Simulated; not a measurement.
# Thermal amplitudes and Debye-Waller factors of Ce and O in CeO₂ at 600 K from self force constants

Ceria works hot, as a catalyst support and as an oxygen-ion conductor, and its structure is often refined from diffraction data taken at temperature. Atomic displacements found in such a refinement contain both thermal motion and static disorder, for instance around oxygen vacancies. An estimate of the thermal part helps to tell them apart. The question here is how far one number per atom, its self force constant Φ, goes towards that estimate in the fluorite phase at 600 K.

| quantity | symbol | value | unit | origin |
| --- | --- | --- | --- | --- |
| temperature | T | 600 | K | chosen condition |
| sin θ/λ of a reflection | sinθ/λ | 0.4 | 1/Å | chosen condition |
| shortest interatomic distance | d | 2.354 | Å | computed [1] |
| highest frequency of the computed spectrum | ν~_max | 581.5 | cm⁻¹ | computed [1] |
| geometric mean frequency of the spectrum | ν~_log | 259.8 | cm⁻¹ | computed [1] |
| mass of Ce | M_Ce | 140.12 | u | tabulated atomic mass (natural abundance) |
| self force constant of Ce, a third of the trace | Φ_Ce | 15.70 | eV/Å² | computed [1] |
| mass of O | M_O | 15.999 | u | tabulated atomic mass (natural abundance) |
| self force constant of O, a third of the trace | Φ_O | 8.692 | eV/Å² | computed [1] |

[1] Computed: unnamed code, DFT r2SCAN, scalar-relativistic, plane waves, PAW.

Constants: ħ = 1.0546×10⁻³⁴ J s; k_B = 1.3806×10⁻²³ J/K; u = 1.6605×10⁻²⁷ kg; e = 1.6022×10⁻¹⁹ C.

## A student's solution (contains a mistake)

I treat cerium in the Debye picture. Its Einstein temperature follows from k_BΘ_E = ħ√(Φ/M), with 1 eV/Å² = 1.6022×10⁻¹⁹ × 10²⁰ N/m:

Θ_E = (1.0546×10⁻³⁴ / 1.3806×10⁻²³) × √[15.70 × 1.6022×10⁻¹⁹ × 10²⁰ / (140.12 × 1.6605×10⁻²⁷)] = 251.2 K

The Debye temperature is larger by √(5/3), so that

x = Θ_D/T = √(5/3) × 251.2/600 = 0.5405

φ(x) + x/4 ≈ 1 + x²/36 − x⁴/3600 = 1.008

U = 3ħ²/(Mk_BT x²) × [φ(x) + x/4]

U = 3 × (1.0546×10⁻³⁴)² / (140.12 × 1.6605×10⁻²⁷ × 1.3806×10⁻²³ × 600 × 0.5405²) × 1.008 × 10²⁰ = 0.00597 Å²

The atom vibrates in three directions, so the mean square displacement is 3U:

B = 8π² × 3 × 0.00597 = 1.41 Å²

## Tutor: diffraction sees one component

The amplitude U is right; the last line is not. For Gaussian displacements, the average phase factor of an atom is

⟨exp(i**Q**·**u**)⟩ = exp[−½⟨(**Q**·**u**)²⟩], with Q = 4π sin θ/λ

Only motion along **Q** enters. Both sites in fluorite have cubic symmetry, so this component has the same mean square U in every direction. The exponent is then −8π²U (sin θ/λ)², which gives B = 8π²U.

The slip could have been noticed by converting B back: 1.41 Å² divided by 8π² is three times the U of the line before. It also triples the damping exponent, so high-angle reflections come out much too weak. The 3 already present in the Debye formula is no count of directions; it comes from the shape of the spectrum, as shown next.

## From the self force constant to an amplitude

In a harmonic crystal, for one Cartesian direction,

U = ⟨u²⟩ = (ħ/2M) ⟨coth(ħω/2k_BT)/ω⟩

where the outer average runs over the spectrum projected on the atom. The self force constant fixes the second moment of that same spectrum:

Φ = M⟨ω²⟩

The shape of the spectrum must be assumed.

**Einstein.** The neighbours are held fixed, and all weight sits at ω_E² = Φ/M:

U_E = ħ²/(2Mk_BΘ_E) × coth(Θ_E/2T)

Because coth(ħω/2k_BT)/ω is a convex function of ω², any spread of frequencies at fixed ⟨ω²⟩ raises U. The Einstein value is therefore a lower bound.

**Debye.** A spectrum 3ω²/ω_D³ up to ω_D has ⟨ω²⟩ = (3/5)ω_D², hence ω_D² = (5/3)Φ/M. It also has ⟨ω⁻²⟩ = 3/ω_D², the origin of the 3. With quantum corrections,

U_D = 3ħ²T/(Mk_BΘ_D²) × [φ(x) + x/4], φ(x) = (1/x)∫₀ˣ t dt/(eᵗ − 1)

In the classical limit U_E = k_BT/Φ and U_D = (9/5)k_BT/Φ. The mass has dropped out of both.

## The remaining amplitudes

For cerium in the Einstein picture, with coth z = (e²ᶻ + 1)/(e²ᶻ − 1):

U_E(Ce) = (1.0546×10⁻³⁴)² / (2 × 140.12 × 1.6605×10⁻²⁷ × 1.3806×10⁻²³ × 251.2) × coth(251.2/1200) × 10²⁰ = 0.00334 Å²

For oxygen:

Θ_E(O) = (1.0546×10⁻³⁴ / 1.3806×10⁻²³) × √[8.692 × 1.6022×10⁻¹⁹ × 10²⁰ / (15.999 × 1.6605×10⁻²⁷)] = 553.1 K

U_E(O) = (1.0546×10⁻³⁴)² / (2 × 15.999 × 1.6605×10⁻²⁷ × 1.3806×10⁻²³ × 553.1) × coth(553.1/1200) × 10²⁰ = 0.00636 Å²

x(O) = √(5/3) × 553.1/600 = 1.190

φ(x) + x/4 ≈ 1 + 1.190²/36 − 1.190⁴/3600 = 1.039

U_D(O) = 3 × (1.0546×10⁻³⁴)² / (15.999 × 1.6605×10⁻²⁷ × 1.3806×10⁻²³ × 600 × 1.190²) × 1.039 × 10²⁰ = 0.0111 Å²

## The damping of reflections

The corrected B factor of cerium is

B(Ce) = 8π² × 0.00597 = 0.471 Å²

Oxygen's is larger in the ratio of the Debye amplitudes, about 1.9, and so roughly 0.9 Å². At sin θ/λ = 0.4 Å⁻¹, cerium's B damps an intensity by

exp(−2 × 0.471 × 0.4²) = 0.860

This factor holds for the whole crystal when h + k + l is odd. With cerium at the origin and oxygen at ±(¼,¼,¼), the oxygen terms add up to 2cos[π(h + k + l)/2], which then vanishes. In the other reflections each atom's amplitude carries its own damping.

The student's 3U does have a use, in comparing the full displacement of cerium with the shortest interatomic distance:

√(3 × 0.00597)/2.354 = 0.057

## Against the full harmonic spectrum

| quantity | model | reference value | unit | model less reference |
| --- | --- | --- | --- | --- |
| Einstein amplitude of Ce, against the sum over the full harmonic spectrum (a third of the trace of U) | 0.00334 | 0.00666 (a) | Å² | −0.00332 (−50 %) |
| Debye amplitude of Ce, against the same | 0.00597 | 0.00666 (a) | Å² | −6.90×10⁻⁴ (−10.4 %) |
| Einstein amplitude of O, against the sum over the full harmonic spectrum (a third of the trace of U) | 0.00636 | 0.0115 (a) | Å² | −0.00514 (−45 %) |
| Debye amplitude of O, against the same | 0.0111 | 0.0115 (a) | Å² | −4.0×10⁻⁴ (−3.5 %) |

(a) Full calculation, as in [1].

The reference is a computed sum over the harmonic modes at 600 K, from the same r2SCAN calculation as the force constants. The misses therefore test the assumed shape of the spectrum and the summation, not the functional.

The runs behind the computed values (settings):

| task | program | k mesh | q mesh or supercell | cutoff | occupations | volume an atom (Å³) | gap on the mesh (eV) |
| --- | --- | --- | --- | --- | --- | --- | --- |
| phonons by finite displacements | unnamed code | 6×6×6 | 6×6×6 | 500 eV | fixed | 13.397 | 2.32 |

The summation matters little here. For long acoustic waves the number of modes grows as q², while each contributes as 1/ω² ∝ 1/q², so equal intervals of q add equally to U. The sum leaves out only the waves nearest q = 0, on a mesh interpolated from the force constants and much finer than the 6×6×6 of the settings. These waves carry no more than a few per cent of the amplitude.

Including them would make the Debye misses slightly larger, and cerium's would remain the larger of the two. Whether measured amplitudes lie above or below the full sum is not settled by this comparison. Static disorder adds to them, and a crystal usually softens as it expands on heating. But the sum belongs to one cell computed with r2SCAN. If that cell is already as large as the real one at 600 K, the effect of expansion is built in; if the computed modes are too soft, the sum is too high. Neither the cell nor the frequencies are compared with measurement here.

## What the misses say about ceria

The Einstein picture gives only about half the amplitude. The other half exists because the neighbours yield, and much of it belongs to waves in which cerium and oxygen move together.

Cerium falls further short of the full sum than oxygen in the Debye picture, because its spectrum has more weight at low frequency than a Debye spectrum of the same second moment. The full calculation shows why: cerium also carries about a fifth of the kinetic energy in the polar optic modes at the zone centre, where it moves against oxygen. These modes begin at about 380 K, and the spectrum as a whole reaches 581.5 cm⁻¹, or about 840 K, while cerium's Debye cut-off lies near 320 K. A little weight above the cut-off raises Φ noticeably but adds hardly anything to U, and the Debye shape then makes the acoustic part too stiff.

Self force constants alone thus give Debye amplitudes of about 0.006 Å² for cerium and 0.011 Å² for oxygen at 600 K, both somewhat below the full harmonic sum. For a refinement they are a rough guide to the thermal part. A modest excess over them is no proof of static disorder, because the assumed Debye shape and an error in the computed force constants can each produce one. Oxygen moves more mainly because it is held less stiffly, not because it is light: at this temperature the motion is nearly classical, and mass hardly matters. Cerium has eight nearest neighbours and oxygen four, so nearest-neighbour bonds alone would make Φ(Ce)/Φ(O) equal to 2. The computed ratio is 1.81.

Wall times in the study that this comes from, which may hold more runs than are used here (r2SCAN, CeO2, cutoff 500 eV), all on 1 × NVIDIA GB200 with 18 threads of Arm Neoverse V2, shared host:

| run | atoms | k-mesh | q-mesh | third-order supercell | dense mesh | wall time |
| --- | --- | --- | --- | --- | --- | --- |
| cell relaxation | 3 | 10×10×10 | – | – | – | 6.3 s |
| cell relaxation | 3 | 12×12×12 | – | – | – | 2.3 s |
| finite-displacement phonons and thermal conductivity | 3 in the unit cell | 6×6×6 | 6×6×6 | 3×3×3 | 19×19×19 | 6.5 min |

[Starting structures of one or more of these runs were taken from the Crystallography Open Database.]
